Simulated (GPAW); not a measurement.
# Collinear magnetic orders of NaFeO2 with GPAW, part 2 of 2

Wanted: the moments of NaFeO2 and the energy of each order that was tried.

GPAW 26.7.0; PBE with U = 4.5 eV on Fe d; plane waves with GPAW's PAW setups, scalar-relativistic.

So far. Step 2 (Order 1, typed as ferro +): After 12 cycles the largest moment stands at 4.23 μB. Step 3 (Order 2, typed as antiferro q=(1/2,1/2,1/2) +-): The skewed cell forces a large grid; a reduced cell would run far faster.

**4. Run 3 (antiferro q=(0,1/2,1/2) +-)**

An opposed order shows whether the pairs that it reverses prefer unlike signs.

The cell is doubled to 8 atoms to hold this order. Its mesh is chosen so that both cells sample the same points.

order3.py

```python
import json
import numpy as np
from ase import Atoms
from ase.parallel import paropen, parprint
from gpaw import GPAW

atoms = Atoms(['Na', 'Na', 'Fe', 'Fe', 'O', 'O', 'O', 'O'],
    cell=[[1.50900299, 0.87122329, 5.33705472],
         [-3.01800599, 1.74244657, 10.67410943],
         [-1.50900299, -0.87122329, 10.67410943]],
    scaled_positions=[[0.0, 0.0, 0.0],
         [0.0, 0.5, 0.0],
         [0.5, 0.0, 0.5],
         [0.5, 0.5, 0.5],
         [0.76513884, 0.0, 0.76513884],
         [0.76513884, 0.5, 0.76513884],
         [0.23486116, 0.0, 0.23486116],
         [0.23486116, 0.5, 0.23486116]],
    pbc=True,
    magmoms=[0.0, 0.0, 4.0, -4.0, 0.0, 0.0, 0.0, 0.0])
atoms.calc = GPAW(mode={'name': 'pw', 'ecut': 700},
    xc='PBE',
    kpts={'size': (10, 5, 10), 'gamma': True},
    occupations={'name': 'fermi-dirac', 'width': 0.05},
    convergence={'density': 1e-05, 'energy': 1e-05},
    maxiter=200,
    setups={'Fe': ':d,4.5'},
    symmetry={'tolerance': 1e-4},
    txt='order3.txt')
e = atoms.get_potential_energy(force_consistent=True)
res = {'free_energy': e, 'energy_sigma0': atoms.get_potential_energy(), 'fermi_energy': atoms.calc.get_fermi_level()}
res['moments'] = atoms.get_magnetic_moments().tolist()
res['total'] = atoms.get_magnetic_moment()
parprint('site moments (muB):', np.round(res['moments'], 3))
parprint(f"total moment: {res['total']:.3f} muB")
parprint(f'free energy: {e:.6f} eV')
atoms.calc.write('order3.gpw')
with paropen('results.json', 'w') as f:
    json.dump(res, f)
```

On the command line:

```sh
> OMP_NUM_THREADS=1 mpirun -n 4 gpaw python order3.py > order3.log
```

The log of the run:

```text
UserWarning: The angles between your unit-cell vectors are 15.6, 27.4 and 31.2 degrees.  Results may be wrong!  Please Niggli-reduce your unit-cell so that the angles are closer to 90 degrees:

  from ase.build import niggli_reduce
  niggli_reduce(atoms)

UserWarning: The angles between your unit-cell vectors are 15.6, 27.4 and 31.2 degrees.  Results may be wrong!  Please Niggli-reduce your unit-cell so that the angles are closer to 90 degrees:

  from ase.build import niggli_reduce
  niggli_reduce(atoms)

[...]
Reference energy: -86239.539400  # eV

convergence criteria:
- Maximum integral of absolute [dens]ity change: 1e-05 electrons / valence electron
- Maximum [total energy] change in last 3 cyles: 1e-05 eV / valence electron
- Maximum integral of absolute [eigenst]ate change: 4e-08 eV^2 / valence electron
maximum number of iterations: 200

SCF iterations
|iter     |      energy | eigst |  dens |  magmom |
|---------|-------------|-------|-------|---------|
|iter:   1|       0s |  -57.411444 | -0.12 |       |  +0.0000|
|iter:   2|     133s |  -55.097180 | -1.54 | -0.75 |  -0.0000|
|iter:   3|     265s |  -50.874893 | -0.42 | -0.80 |  -0.0000|
|iter:   4|     410s |  -50.855243 | -1.78 | -1.27 |  +0.0000|
```

It took 13 min on 4 MPI ranks of Intel Xeon Platinum 8259CL at 2.50GHz (Skylake/Cascade Lake), shared host; peak memory 4.1 GiB.

The run was cut off at its time limit.

The skewed cell forces a large grid; a reduced cell would run far faster.

**5. Order 4, typed as antiferro q=(0,0,1/2) +-**

Reversing part of the moments tests the sign of the couplings between them.

This order needs a doubled cell of 8 atoms. Its mesh is chosen so that both cells sample the same points.

order4.py

```python
import json
import numpy as np
from ase import Atoms
from ase.parallel import paropen, parprint
from gpaw import GPAW

atoms = Atoms(['Na', 'Na', 'Fe', 'Fe', 'O', 'O', 'O', 'O'],
    cell=[[1.50900299, 0.87122329, 5.33705472],
         [-1.50900299, 0.87122329, 5.33705472],
         [0.0, -3.48489314, 10.67410943]],
    scaled_positions=[[0.0, 0.0, 0.0],
         [0.0, 0.0, 0.5],
         [0.5, 0.5, 0.25],
         [0.5, 0.5, 0.75],
         [0.76513884, 0.76513884, 0.38256942],
         [0.76513884, 0.76513884, 0.88256942],
         [0.23486116, 0.23486116, 0.11743058],
         [0.23486116, 0.23486116, 0.61743058]],
    pbc=True,
    magmoms=[0.0, 0.0, 4.0, -4.0, 0.0, 0.0, 0.0, 0.0])
atoms.calc = GPAW(mode={'name': 'pw', 'ecut': 700},
    xc='PBE',
    kpts={'size': (10, 10, 5), 'gamma': True},
    occupations={'name': 'fermi-dirac', 'width': 0.05},
    convergence={'density': 1e-05, 'energy': 1e-05},
    maxiter=200,
    setups={'Fe': ':d,4.5'},
    symmetry={'tolerance': 1e-4},
    txt='order4.txt')
e = atoms.get_potential_energy(force_consistent=True)
res = {'free_energy': e, 'energy_sigma0': atoms.get_potential_energy(), 'fermi_energy': atoms.calc.get_fermi_level()}
res['moments'] = atoms.get_magnetic_moments().tolist()
res['total'] = atoms.get_magnetic_moment()
parprint('site moments (muB):', np.round(res['moments'], 3))
parprint(f"total moment: {res['total']:.3f} muB")
parprint(f'free energy: {e:.6f} eV')
atoms.calc.write('order4.gpw')
with paropen('results.json', 'w') as f:
    json.dump(res, f)
```

On the command line:

```sh
> OMP_NUM_THREADS=1 mpirun -n 4 gpaw python order4.py > order4.log
```

The log of the run:

```text
UserWarning: The angles between your unit-cell vectors are 31.2, 31.2 and 31.2 degrees.  Results may be wrong!  Please Niggli-reduce your unit-cell so that the angles are closer to 90 degrees:

  from ase.build import niggli_reduce
  niggli_reduce(atoms)

[...]
|         33 |        12.521 |     0.000 |        12.521 |     0.000 |
|         34 |        14.152 |     0.000 |        14.152 |     0.000 |
|        ... |               |           |               |           |
|         36 |        14.955 |     0.000 |        14.955 |     0.000 |

Gap: 2.222 eV
Transition (v -> c):
  (s=0, k=140, n=26, [0.50, 0.50, 0.40]) -> (s=1, k=140, n=27, [0.50, 0.50, 0.40])
No difference between direct/indirect transitions

[key lines of the parts left out:]
Free energy:     -50.889357
Converged in 12 steps
dipole moment: (0.000000, 0.000020, -29.799833)  # |e|*Ang
Fermi level: 5.708
```

Wall time 9.8 min (4 MPI ranks); peak memory 2.4 GiB; 39 min of CPU time.

This step gave:

| Quantity | Value |
| --- | --- |
| magnetization | 0 μB |
| final state | antiferromagnetic |
| largest moment | 4.213 μB |

It lies 7.40 meV a seeded atom under the first start, and its largest moment is 4.21 μB against 4.23 μB.

**6. Order 5, typed as no spin polarisation**

A run without seeds gives the energy of the state without moments.

nospin.py

```python
import json
import numpy as np
from ase import Atoms
from ase.parallel import paropen, parprint
from gpaw import GPAW

atoms = Atoms(['Na', 'Fe', 'O', 'O'],
    cell=[[1.50900299, 0.87122329, 5.33705472],
         [-1.50900299, 0.87122329, 5.33705472],
         [0.0, -1.74244657, 5.33705472]],
    scaled_positions=[[0.0, 0.0, 0.0],
         [0.5, 0.5, 0.5],
         [0.76513884, 0.76513884, 0.76513884],
         [0.23486116, 0.23486116, 0.23486116]],
    pbc=True)
atoms.calc = GPAW(mode={'name': 'pw', 'ecut': 700},
    xc='PBE',
    kpts={'size': (10, 10, 10), 'gamma': True},
    occupations={'name': 'fermi-dirac', 'width': 0.05},
    convergence={'density': 1e-05, 'energy': 1e-05},
    maxiter=200,
    setups={'Fe': ':d,4.5'},
    symmetry={'tolerance': 1e-4},
    txt='nospin.txt')
e = atoms.get_potential_energy(force_consistent=True)
res = {'free_energy': e, 'energy_sigma0': atoms.get_potential_energy(), 'fermi_energy': atoms.calc.get_fermi_level()}
parprint(f'free energy: {e:.6f} eV')
atoms.calc.write('nospin.gpw')
with paropen('results.json', 'w') as f:
    json.dump(res, f)
```

On the command line:

```sh
> OMP_NUM_THREADS=1 mpirun -n 4 gpaw python nospin.py > nospin.log
```

The log of the run:

```text
UserWarning: The angles between your unit-cell vectors are 31.2, 31.2 and 31.2 degrees.  Results may be wrong!  Please Niggli-reduce your unit-cell so that the angles are closer to 90 degrees:

  from ase.build import niggli_reduce
  niggli_reduce(atoms)

[...]
|          0 |       -17.557 |     2.000 |
|        ... |               |           |
|          5 |        -0.789 |     2.000 |
|          6 |         1.110 |     2.000 |
|          7 |         1.110 |     2.000 |
|          8 |         2.343 |     2.000 |
[...]
|         17 |        12.594 |     0.000 |
|         18 |        14.688 |     0.000 |
|         19 |        21.591 |     0.000 |
|         20 |        21.591 |     0.000 |

No gap
No difference between direct/indirect transitions

[key lines of the parts left out:]
Free energy:     -22.626683
Converged in 13 steps
dipole moment: (0.000000, -0.000000, -14.901930)  # |e|*Ang
Fermi level: 4.276
```

Elapsed: 84 s, on 4 MPI ranks; peak memory 1.1 GiB.

This step gave:

```yaml
final_state: non-magnetic (no spin polarisation)
```

It lies 2811 meV a seeded atom over the first start.

**7. Ranking**

These are free energies at a smearing of 0.05 eV, so its entropy term is in the differences. They are divided by the number of seeded atoms, so that cells of unlike size compare. Wavevectors q in the names are fractions of the reciprocal vectors of the first run's cell.

Orders:

```csv
start,final state,typed order kept,energy over the lowest (meV a seeded atom),largest site moment (μB),net moment (μB a primitive cell),mesh matched,CPU time (s)
ferro +,ferromagnetic,yes,7.399,4.229,5,yes,603.7
"antiferro q=(0,0,1/2) +-",antiferromagnetic,yes,0,4.213,0,yes,2361
no spin polarisation,non-magnetic,-,2818,0,0,yes,334
```

**8. Summary of results**

| Quantity | Value |
| --- | --- |
| lowest state found | antiferromagnetic (typed antiferro q=(0,0,1/2) +-) |
| largest site moment | 4.21 μB |
| next state | ferromagnetic, 7.40 meV a seeded atom higher |
| run without spin seeds, over the lowest | 2818 meV a seeded atom |

In words: The lowest state found is antiferromagnetic, reached from the start antiferro q=(0,0,1/2) +-, with moments up to 4.21 μB. The next state costs 7.4 meV a seeded atom. 2 starts gave no converged result and are missing from the ranking; a lower order may hide there. Under a U a spinless open shell is left with part-filled orbitals, which the U penalises, so its energy is no clean measure of what the moments gain. This is the lowest of 3 finished starts, no proof of the ground state.

[Logs and program files are shortened in this print: banners, set-up blocks, solver, clock and traceback lines can be left out without a mark of their own.]

[Logs are printed without paths, hosts, clocks, repeated set-up lines and the standing remarks that a program may print on its own settings, such as how far it seeks lower states.]

[Hosts, paths, dates, database ids (printed as entryN), source tags and the programs' standing remarks are cut or masked in the printed files.]

[Where a cell is said to come from a database of computed structures, the database is the Materials Project.]
